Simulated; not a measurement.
# GaN (F-43m): a band-gap study from PBE to G0W0 at the band limit, part 2 of 2

Aim: a best estimate of the quasiparticle gap of GaN (F-43m), with each correction and its cost laid out.

Density functionals, hybrids, G0W0, plane waves, PAW. Known limits of the many-body steps: not at the basis limit; no spin-orbit coupling.

So far. Step 5 (HSE06+SOC): The gap stands −0.01 eV against HSE06. Step 6 (G0W0, 10×10×10 mesh, 95 empty bands, screening to 150 …): The gap on the mesh goes from 1.73 eV to 2.85 eV, a correction of +1.12 eV. Between the two edge states, bare exchange in place of the xc potential would open the gap by 7.59 eV, and correlation takes back 6.47 eV.

In doubt: masses and optical values from hybrid runs of this build are listed as unsure (steps 10, 11), which bears on the screening that GW takes from such a start.

**7. G0W0, 10×10×10 mesh, 205 empty bands, screening to 250 eV, hard PAW files**

Level of this step: G0W0 on PBE, plane waves, PAW.

Bands and screening cutoff are moved together, since each hides the error of the other.

Input file input.yaml:

```yaml
crystal:
  lattice:
    - [0.0, 2.2535006075, 2.2535006075]
    - [2.2535006075, 0.0, 2.2535006075]
    - [2.2535006075, 2.2535006075, 0.0]
  atoms:
    - { symbol: Ga, position: [0.0, 0.0, 0.0] }
    - { symbol: "N", position: [0.75, 0.75, 0.75] }
kpoints:
  mp_grid: { grid: [10, 10, 10] }
hamiltonian:
  xc: pbe
  pseudopotentials: { kind: paw, source: dft }
scf:
  occupations: { method: fixed }
gw:
  n_empty_bands: 205
  ecut_chi: 250
  qp_bands: [v2, c2]
  qp_kpoints: band_edges
  screening: { model: contour_deformation }
```

Launch:

```sh
> dft run input.yaml --threads 3 --pin off --max-ram 92160MiB --backend cuda --events-out ev --progress --plain --runs-dir out --devices 1 --max-vram 13GiB
```

Numbers of over 12 decimals in the logs are rounded to 6 here.

The log of the run:

```text
GPUs: using 1 of 1 available (devices: 1).
[...]
GPU FFT provider: cuFFT
GPU libraries: cuBLAS 13.8.2, cuFFT 12.4.0, cuSOLVER 12.3.4
Crystal: 2 atoms, lattice volume = 22.888 Å³
Basis set: ecut = 1020 eV, 1687 PW (Γ)
Bands: 17, of which v1, the nominal top of the filled ones, is band 13 counted from 1 (12 counted from 0)
Symmetry: 24 space group operations
[...]
k-points: 47 of 1000 (time reversal used)
[...]
1    15     20.8652    -8.0000    -5.4507   -13.9997  0.7970    21.4188    21.4142  root
[...]
46    12      7.4626   -21.5868     3.7525   -16.7404  0.7452     6.3355     6.3687  root
    46    13      7.4924   -19.6434     3.3632   -15.2413  0.7483     6.4231     6.4535  root
    46    14     16.8784    -9.6528    -4.4984   -14.4742  0.7965    17.2029    17.2014  root
    46    15     19.2526   -11.3063    -5.8799   -18.0088  0.7679    20.0867    20.0752  root
[key lines of the parts left out:]
SCF converged after 7 iterations
Free energy (F): -8798.883441 eV
Fermi energy:    11.048649 eV
```

The job ended after 3.2 min (1 × NVIDIA H100 80GB HBM3 (shared by 6 runs) with 3 threads of AMD EPYC 7R13 (Zen 3), shared host; peak memory 2 GiB).

Numbers from this step:

| Item | Value |
| --- | --- |
| bands summed | 218 |
| RPA ε∞ on this mesh (eigenvalues) | 5.750, 5.750, 5.750 |
| plane waves in the screening matrix | 181 |
| G0W0 gap on the mesh | 2.884 eV |
| k of the valence top | 0, 0, 0 |
| k of the conduction bottom | 0, 0, 0 |
| starting gap on the mesh | 1.734 eV |
| least direct G0W0 gap on the computed points | 2.884 eV |

Against the run with 10×10×10 mesh, 95 empty bands, screening to 150 eV, hard PAW files, the gap moves by +0.03 eV.

**8. G0W0, 10×10×10 mesh, 384 empty bands, screening to 380 eV, hard PAW files**

Changes to input.yaml since step 7:

```diff
@@ -16,4 +16,4 @@
 gw:
-  n_empty_bands: 205
-  ecut_chi: 250
+  n_empty_bands: 384
+  ecut_chi: 380
   qp_bands: [v2, c2]
```

The log of the run:

```text
GPUs: using 1 of 1 available (devices: 1).
[...]
GPU FFT provider: cuFFT
GPU libraries: cuBLAS 13.8.2, cuFFT 12.4.0, cuSOLVER 12.3.4
Crystal: 2 atoms, lattice volume = 22.888 Å³
Basis set: ecut = 1020 eV, 1687 PW (Γ)
Bands: 17, of which v1, the nominal top of the filled ones, is band 13 counted from 1 (12 counted from 0)
Symmetry: 24 space group operations
[...]
k-points: 47 of 1000 (time reversal used)
[...]
GPU buffer pool allocated for 64000 grid points (all kernels)
[...]
SCF iter   1: F=—  HF=-8799.421917 eV  |F-HF|=—  |Δ(HF+E_count)|=         —  Δρ=1.00e-1  dr2=2.19e0  ethr=3.10e-3  ⟨swp⟩=5.0  Hψ=3667  notcnv=0  defer=90
[...]
SCF iter   7: F=-8798.883441 eV  HF=-8798.883441 eV  |F-HF|=1.98e-8  |Δ(HF+E_count)|=   3.47e-7  Δρ=2.44e-5  dr2=5.04e-8  ethr=3.85e-10  ⟨swp⟩=6.1  Hψ=4326  notcnv=0
SCF 1 converged in 7 iterations: F = -8798.883441 eV  dr2 = 5.04e-8
[...]
G₀W₀ screening: q 1/47
[... further progress lines ...]
[...]
SCF converged after 7 iterations
Free energy (F): -8798.883441 eV
[...]
Internal energy: -8798.883441 eV  (E = F + TS)
E sigma→0 (E₀):  -8798.883441 eV
Fermi energy:    11.048649 eV
[...]
--- Band table (eV; the first three rows and the last of 47) ---
  k-point 0: bands = [... 9 lower, -2.1281, 11.0486, 11.0486, 11.0486, 12.7823, 21.3634, 21.3634, 21.3634]
  k-point 1: bands = [... 9 lower, -2.1294, 9.9512, 10.9422, 10.9422, 13.6385, 20.8652, 21.5266, 21.5266]
  k-point 2: bands = [... 9 lower, -2.1281, 8.1421, 10.6805, 10.6805, 14.7184, 20.0854, 21.7878, 21.7878]
  k-point 46: bands = [... 9 lower, -0.1736, 5.3020, 7.4626, 7.4924, 16.8784, 19.2526, 21.7786, 22.2416]
[...]
0    12     11.0486   -23.8144     2.5635   -20.2669  0.7684    10.0517    10.0647  root
     0    13     11.0486   -23.8144     2.5635   -20.2669  0.7684    10.0517    10.0647  root
     0    14     12.7823   -11.6458    -3.8444   -15.6857  0.8062    12.9779    12.9776  root
     0    15     21.3634    -7.8730    -5.4888   -13.8811  0.7989    21.8865    21.8827  root
     1    12     10.9422   -23.7110     2.6050   -20.1125  0.7681     9.9352     9.9487  root
     1    13     10.9422   -23.7110     2.6050   -20.1125  0.7681     9.9352     9.9487  root
     1    14     13.6385   -12.4083    -3.7730   -16.3746  0.7976    13.8321    13.8318  root
     1    15     20.8652    -8.0000    -5.4956   -13.9997  0.7968    21.3731    21.3692  root
     2    12     10.6805   -23.4531     2.6936   -19.7456  0.7672     9.6518     9.6665  root
     2    13     10.6805   -23.4531     2.6936   -19.7456  0.7672     9.6518     9.6665  root
     2    14     14.7184   -11.4441    -4.3596   -16.1130  0.7950    15.0286    15.0277  root
     2    15     20.0854    -8.4428    -5.5552   -14.4818  0.7888    20.5729    20.5693  root
     3    12     10.3846   -23.1548     2.7779   -19.3438  0.7661     9.3355     9.3514  root
     3    13     10.3846   -23.1548     2.7779   -19.3438  0.7661     9.3355     9.3514  root
     3    14     15.4003   -10.5531    -4.6919   -15.6187  0.8006    15.7755    15.7740  root
     3    15     19.7152    -8.8900    -5.7660   -15.1195  0.7708    20.1821    20.1788  root
     4    12     10.1631   -22.9246     2.8338   -19.0453  0.7653     9.1008     9.1176  root
     4    13     10.1631   -22.9246     2.8338   -19.0453  0.7653     9.1008     9.1176  root
     4    14     15.6529   -10.1908    -4.7445   -15.3260  0.8082    16.0452    16.0436  root
     4    15     19.7253    -8.9999    -6.0212   -15.4585  0.7533    20.1662    20.1628  root
     5    12     10.0821   -22.8381     2.8529   -18.9355  0.7649     9.0154     9.0324  root
     5    13     10.0821   -22.8381     2.8529   -18.9355  0.7649     9.0154     9.0324  root
     5    14     15.6973   -10.1310    -4.7350   -15.2586  0.8111    16.0915    16.0899  root
     5    15     19.7774    -8.9705    -6.1199   -15.5131  0.7462    20.2037    20.2001  root
[...]
43    12      7.9898   -20.4897     3.2466   -16.1257  0.7530     6.8436     6.8724  root
    43    13      8.0209   -21.2565     3.3879   -16.7312  0.7516     6.8538     6.8835  root
    43    14     15.2329    -9.1323    -4.1483   -13.4349  0.8149    15.3873    15.3870  root
    43    15     18.2699   -10.3192    -5.2471   -16.1313  0.7980    18.8391    18.8348  root
    46    12      7.4626   -21.5868     3.6785   -16.7404  0.7443     6.2564     6.2947  root
    46    13      7.4924   -19.6434     3.2944   -15.2413  0.7475     6.3498     6.3848  root
    46    14     16.8784    -9.6528    -4.5663   -14.4742  0.7960    17.1344    17.1336  root
    46    15     19.2526   -11.3063    -5.9889   -18.0088  0.7672    19.9749    19.9662  root
```

Wall time 7.9 min (1 × NVIDIA H100 80GB HBM3 (shared by 6 runs) with 3 threads); peak memory 3.7 GiB; 15 min of CPU time.

This step gave:

```
bands summed                                 : 397
RPA ε∞ on this mesh (eigenvalues)            : 5.743, 5.743, 5.743
plane waves in the screening matrix          : 387
q-points in the mesh                         : 1000
G0W0 gap on the mesh                         : 2.913 eV
k of the valence top                         : 0, 0, 0
k of the conduction bottom                   : 0, 0, 0
starting gap on the mesh                     : 1.734 eV
Z at the valence top                         : 0.7684
Z at the conduction bottom                   : 0.8062
least direct G0W0 gap on the computed points : 2.913 eV
```

Against the run with 10×10×10 mesh, 205 empty bands, screening to 250 eV, hard PAW files, the gap moves by +0.03 eV.

Limits: finite bands, cutoff and mesh; no spin-orbit coupling. v1 is the top filled band, c1 the lowest empty one. Levels before and after the correction, in eV, zero at the valence-band top of each column:

```csv
,conduction bottom,valence top
Kohn-Sham,1.73,0.00
G0W0,2.91,0.00
```

```csv
,level,occupation,energy (eV)
Kohn-Sham,Γ v2-v1,2,0.000
Kohn-Sham,Γ c1,0,1.734
Kohn-Sham,Γ c2,0,10.315
G0W0,Γ v2-v1,2,0.000
G0W0,Γ c1,0,2.913
G0W0,Γ c2,0,11.818
```

How the two edges are built up, in eV (the quasiparticle level is the starting level plus Σx plus Σc less Vxc):

```csv
run,edge,start,Σx,Σc,Vxc,Z,QP
108 bands,valence top,11.05,-23.81,2.92,-20.27,0.77,10.42
108 bands,conduction bottom,12.78,-11.65,-3.55,-15.69,0.81,13.27
218 bands,valence top,11.05,-23.81,2.69,-20.27,0.77,10.19
218 bands,conduction bottom,12.78,-11.65,-3.75,-15.69,0.81,13.07
397 bands,valence top,11.05,-23.81,2.56,-20.27,0.77,10.06
397 bands,conduction bottom,12.78,-11.65,-3.84,-15.69,0.81,12.98
```

**9. G0W0@PBE, 12×12×12 mesh, 95 empty bands, screening to 150 eV, hard PAW files**

Only the mesh changes. It samples the long-range screening, which converges on its own terms. Bands and cutoff differ from the step before, so it is read against an earlier run that matches them.

Changes to input.yaml since step 8:

```diff
@@ -9,3 +9,3 @@
 kpoints:
-  mp_grid: { grid: [10, 10, 10] }
+  mp_grid: { grid: [12, 12, 12] }
 hamiltonian:
@@ -16,4 +16,4 @@
 gw:
-  n_empty_bands: 384
-  ecut_chi: 380
+  n_empty_bands: 95
+  ecut_chi: 150
   qp_bands: [v2, c2]
```

The log of the run:

```text
GPUs: using 1 of 1 available (devices: 1).
[...]
GPU FFT provider: cuFFT
GPU libraries: cuBLAS 13.8.2, cuFFT 12.4.0, cuSOLVER 12.3.4
Crystal: 2 atoms, lattice volume = 22.888 Å³
Basis set: ecut = 1020 eV, 1687 PW (Γ)
Bands: 17, of which v1, the nominal top of the filled ones, is band 13 counted from 1 (12 counted from 0)
Symmetry: 24 space group operations
[...]
k-points: 72 of 1728 (time reversal used)
[...]
1    15     20.9974    -7.9578    -5.3272   -13.9576  0.7984    21.6769    21.6700  root
[...]
71    12      7.3587   -21.6882     3.9541   -16.7693  0.7453     6.3692     6.3939  root
    71    13      7.4147   -19.5146     3.5173   -15.1041  0.7486     6.4996     6.5215  root
    71    14     17.2695    -9.8074    -4.4634   -14.7633  0.7925    17.7656    17.7620  root
    71    15     19.4423   -11.5737    -5.8290   -18.5164  0.7617    20.5796    20.5561  root
[key lines of the parts left out:]
SCF converged after 7 iterations
Free energy (F): -8798.883507 eV
Fermi energy:    11.048525 eV
```

Elapsed: 5.6 min, on 1 × NVIDIA H100 80GB HBM3 (shared by 6 runs) with 3 threads; peak memory 1.7 GiB; 10 min of CPU time.

This step gave:

- bands summed: 108
- RPA ε∞ on this mesh (eigenvalues): 5.697, 5.697, 5.697
- plane waves in the screening matrix: 113
- G0W0 gap on the mesh: 2.847 eV
- k of the valence top: 0, 0, 0
- k of the conduction bottom: 0, 0, 0
- starting gap on the mesh: 1.734 eV
- least direct G0W0 gap on the computed points: 2.847 eV

Against the run with 10×10×10 mesh, 95 empty bands, screening to 150 eV, hard PAW files, the gap moves by −0.002 eV.

**10. G0W0@HSE06, 10×10×10 mesh, 205 empty bands, screening to 250 eV, hard PAW files**

One-shot GW remembers its start. Another functional's orbitals and levels show by how much. Bands and cutoff differ from the step before, so it is read against an earlier run that matches them.

This step: G0W0 on HSE06, plane waves, PAW.

input.yaml, the sections that differ from step 9:

```yaml
kpoints:
  mp_grid: { grid: [10, 10, 10] }
hamiltonian:
  xc: hse06
  pseudopotentials: { kind: paw, source: dft }
gw:
  n_empty_bands: 205
  ecut_chi: 250
  qp_bands: [v2, c2]
  qp_kpoints: band_edges
  screening: { model: contour_deformation }
# crystal, scf: as in step 9
```

The log of the run:

```text
GPUs: using 1 of 1 available (devices: 1).
[...]
GPU FFT provider: cuFFT
GPU libraries: cuBLAS 13.8.2, cuFFT 12.4.0, cuSOLVER 12.3.4
Crystal: 2 atoms, lattice volume = 22.888 Å³
Basis set: ecut = 1020 eV, 1687 PW (Γ)
Bands: 17, of which v1, the nominal top of the filled ones, is band 13 counted from 1 (12 counted from 0)
Symmetry: 24 space group operations
[...]
k-points: 47 of 1000 (time reversal used)
[...]
1    14     14.0287   -11.4501    -3.7754   -15.3944  0.8272    14.1977    14.1975  root
     1    15     21.6470    -7.7362    -5.0795   -13.0056  0.8272    21.8373    21.8369  root
[...]
46    12      6.3253   -21.3350     3.2625   -17.6289  0.7819     5.8792     5.8817  root
    46    13      6.4499   -19.7671     2.9562   -16.3592  0.7855     5.9956     5.9982  root
    46    14     17.3078    -9.0559    -4.2775   -13.4749  0.8264    17.4494    17.4492  root
    46    15     20.2635   -10.7504    -5.4139   -16.4666  0.8042    20.5668    20.5659  root
[key lines of the parts left out:]
Free energy (F): -8799.387373 eV
Fermi energy:    10.219756 eV
```

Elapsed: 8.6 min, on 1 × NVIDIA H100 80GB HBM3 (shared by 6 runs) with 3 threads; peak memory 11 GiB.

Numbers from this step:

| Quantity | Value |
| --- | --- |
| bands summed | 218 |
| RPA ε∞ on this mesh (eigenvalues) | 4.480, 4.480, 4.480 |
| plane waves in the screening matrix | 181 |
| G0W0 gap on the mesh | 3.485 eV |
| k of the valence top | 0, 0, 0 |
| k of the conduction bottom | 0, 0, 0 |
| starting gap on the mesh | 2.976 eV |
| least direct G0W0 gap on the computed points | 3.485 eV |

Against the run with 10×10×10 mesh, 205 empty bands, screening to 250 eV, hard PAW files on PBE, the gap moves by +0.60 eV, while the start moved by +1.24 eV.

**11. G0W0@PBE0, 10×10×10 mesh, 205 empty bands, screening to 250 eV, hard PAW files**

This step: G0W0 on PBE0, plane waves, PAW.

Changes to input.yaml since step 10:

```diff
@@ -11,3 +11,3 @@
 hamiltonian:
-  xc: hse06
+  xc: pbe0
   pseudopotentials: { kind: paw, source: dft }
```

The log of the run:

```text
GPUs: using 1 of 1 available (devices: 1).
[...]
GPU FFT provider: cuFFT
GPU libraries: cuBLAS 13.8.2, cuFFT 12.4.0, cuSOLVER 12.3.4
Crystal: 2 atoms, lattice volume = 22.888 Å³
Basis set: ecut = 1020 eV, 1687 PW (Γ)
Bands: 17, of which v1, the nominal top of the filled ones, is band 13 counted from 1 (12 counted from 0)
Symmetry: 24 space group operations
[...]
k-points: 47 of 1000 (time reversal used)
[...]
1    14     14.3519   -11.3995    -3.7262   -15.0523  0.8363    14.2784    14.2784  root
     1    15     22.0205    -7.7375    -4.9553   -12.6321  0.8374    21.9598    21.9598  root
[...]
46    12      5.9140   -21.3429     3.1161   -18.0483  0.7953     5.7351     5.7354  root
    46    13      6.0369   -19.7835     2.8177   -16.7883  0.7985     5.8591     5.8595  root
    46    14     17.6840    -9.0423    -4.1760   -13.0885  0.8361    17.5543    17.5541  root
    46    15     20.6460   -10.7463    -5.2827   -16.0779  0.8159    20.6950    20.6950  root
[key lines of the parts left out:]
Free energy (F): -8799.489462 eV
Fermi energy:    9.852071 eV
```

Elapsed: 7.7 min, on 1 × NVIDIA H100 80GB HBM3 (shared by 6 runs) with 3 threads; peak memory 11 GiB; 15 min of CPU time.

Numbers from this step:

```
bands summed                                 : 218
RPA ε∞ on this mesh (eigenvalues)            : 4.194, 4.194, 4.194
plane waves in the screening matrix          : 181
G0W0 gap on the mesh                         : 3.667 eV
k of the valence top                         : 0, 0, 0
k of the conduction bottom                   : 0, 0, 0
starting gap on the mesh                     : 3.647 eV
least direct G0W0 gap on the computed points : 3.667 eV
```

Against the run with 10×10×10 mesh, 205 empty bands, screening to 250 eV, hard PAW files on HSE06, the gap moves by +0.18 eV, while the start moved by +0.67 eV.

**12. G0W0@LDA, 10×10×10 mesh, 205 empty bands, screening to 250 eV, hard PAW files**

This step: G0W0 on LDA, plane waves, PAW.

Changes to input.yaml since step 11:

```diff
@@ -11,3 +11,3 @@
 hamiltonian:
-  xc: pbe0
+  xc: lda
   pseudopotentials: { kind: paw, source: dft }
```

The log of the run:

```text
GPUs: using 1 of 1 available (devices: 1).
[...]
GPU FFT provider: cuFFT
GPU libraries: cuBLAS 13.8.2, cuFFT 12.4.0, cuSOLVER 12.3.4
Crystal: 2 atoms, lattice volume = 22.888 Å³
Basis set: ecut = 1020 eV, 1687 PW (Γ)
Bands: 17, of which v1, the nominal top of the filled ones, is band 13 counted from 1 (12 counted from 0)
Symmetry: 24 space group operations
[...]
k-points: 47 of 1000 (time reversal used)
[...]
1    15     20.3019    -8.1056    -5.5737   -14.6278  0.7965    21.2652    21.2503  root
[...]
46    12      7.0540   -21.5353     3.6556   -17.0133  0.7442     6.1681     6.1875  root
    46    13      7.0800   -19.5891     3.2586   -15.5347  0.7475     6.2677     6.2842  root
    46    14     16.4180    -9.7597    -4.6043   -14.9921  0.7952    17.0519    17.0460  root
    46    15     18.7166   -11.3934    -6.0037   -18.5076  0.7665    19.8502    19.8273  root
[key lines of the parts left out:]
SCF converged after 7 iterations
Free energy (F): -8713.060873 eV
Fermi energy:    10.686345 eV
```

Run time: 4.4 min. Hardware: 1 × NVIDIA H100 80GB HBM3 (shared by 6 runs) with 3 threads; peak memory 2 GiB; 8 min of CPU time.

Numbers from this step:

| Item | Value |
| --- | --- |
| bands summed | 218 |
| RPA ε∞ on this mesh (eigenvalues) | 5.854, 5.854, 5.854 |
| plane waves in the screening matrix | 181 |
| G0W0 gap on the mesh | 2.927 eV |
| k of the valence top | 0, 0, 0 |
| k of the conduction bottom | 0, 0, 0 |
| starting gap on the mesh | 1.737 eV |
| least direct G0W0 gap on the computed points | 2.927 eV |

Against the run with 10×10×10 mesh, 205 empty bands, screening to 250 eV, hard PAW files on PBE0, the gap moves by −0.74 eV, while the start moved by −1.91 eV.

**13. The ladder**

Times are wall times on 1 × NVIDIA H100 80GB HBM3 (shared by 6 runs) with 3 threads of AMD EPYC 7R13 (Zen 3), shared host, good to a factor of about two. G0W0 rows are gaps on the mesh, lowered by the amount that the mesh misses the start's edges, a rough step that assumes the same correction there.

```csv
level,gap (eV),least direct gap (eV),time
PBE,1.72,1.72,6.3 s
PBE+SOC,1.71,1.71,14 s
HSE06,2.96,2.96,26 s
HSE06+SOC,2.95,2.95,38 s
"G0W0@PBE (95 empty bands, hard PAW)",2.85,-,95 s
"G0W0@PBE (205 empty bands, hard PAW)",2.88,-,3.2 min
"G0W0@PBE (384 empty bands, hard PAW)",2.91,-,7.9 min
"G0W0@PBE (95 empty bands, 12×12×12, hard PAW)",2.85,-,5.6 min
"G0W0@HSE06 (205 empty bands, hard PAW)",3.48,-,8.6 min
"G0W0@PBE0 (205 empty bands, hard PAW)",3.67,-,7.7 min
"G0W0@LDA (205 empty bands, hard PAW)",2.93,-,4.4 min
```

**14. Adding up the best estimate**

```csv
term,eV,running total (eV)
"G0W0 on the mesh, top rung",2.913,2.913
"to the limit, by a line in one over the bands through the two top rungs",+0.035,2.948
shift on 12×12×12 less that on 10×10×10,−0.002,2.946
"spin-orbit change, from PBE",−0.004,2.942
```

Changes that are not added in, each against a run with equal bands and cutoff:

```csv
change,eV
start HSE06,+0.60
start PBE0,+0.78
start LDA,+0.04
```

**15. Results**

| Quantity | Value |
| --- | --- |
| PBE gap | 1.72 eV, direct |
| HSE06 | 2.96 eV |
| G0W0, top rung on the mesh | 2.91 eV |
| best estimate, G0W0@PBE with spin-orbit change | 2.94 eV |
| GW settings of the top rung | 10×10×10 mesh, 384 empty bands, screening to 380 eV, hard PAW files |
| known limits | one-shot GW, static lattice |

The best estimate for G0W0@PBE is 2.94 eV, direct on the mesh, against 1.71 eV at the start (both with spin-orbit coupling). The pair of rungs below gives a limit −0.03 eV away. Of the changes left open the largest, +0.78 eV, comes from starting at PBE0. Among the functionals HSE06 comes nearest: +0.02 eV from the estimate. All runs took 40 min, 97 % of it in G0W0. Against experiment, by the best estimate: the direct gap of 2.94 eV lies −0.29 eV from the measured 3.23 eV (exciton, 300 K, on 3C-SiC/Si(001), 2022). An exciton line or allowed optical edge lies below the quasiparticle gap by the binding energy; a forbidden edge can push the onset above it. The calculation has static nuclei and no excitons; a measured gap holds zero-point and thermal motion, which mostly lowers it.

[Paths, hosts, dates, memory and timing lines, banners, echoed tables and standing remarks are left out of the program output.]

[Logs are printed without paths, hosts, clocks, repeated set-up lines and the standing remarks that a program may print on its own settings, such as how far it seeks lower states.]

[Runs of the session that timed out or met a known fault of the program may be left out.]

[Cells called generated may have been cut or substituted from an entry of the Crystallography Open Database or the Materials Project.]

[Hosts, paths, dates, database ids (printed as entryN), source tags and the programs' standing remarks are cut or masked in the printed files.]

[A measured exciton line marks the direct gap, and lies below it by the binding energy; an indirect gap isn't to be set against it.]
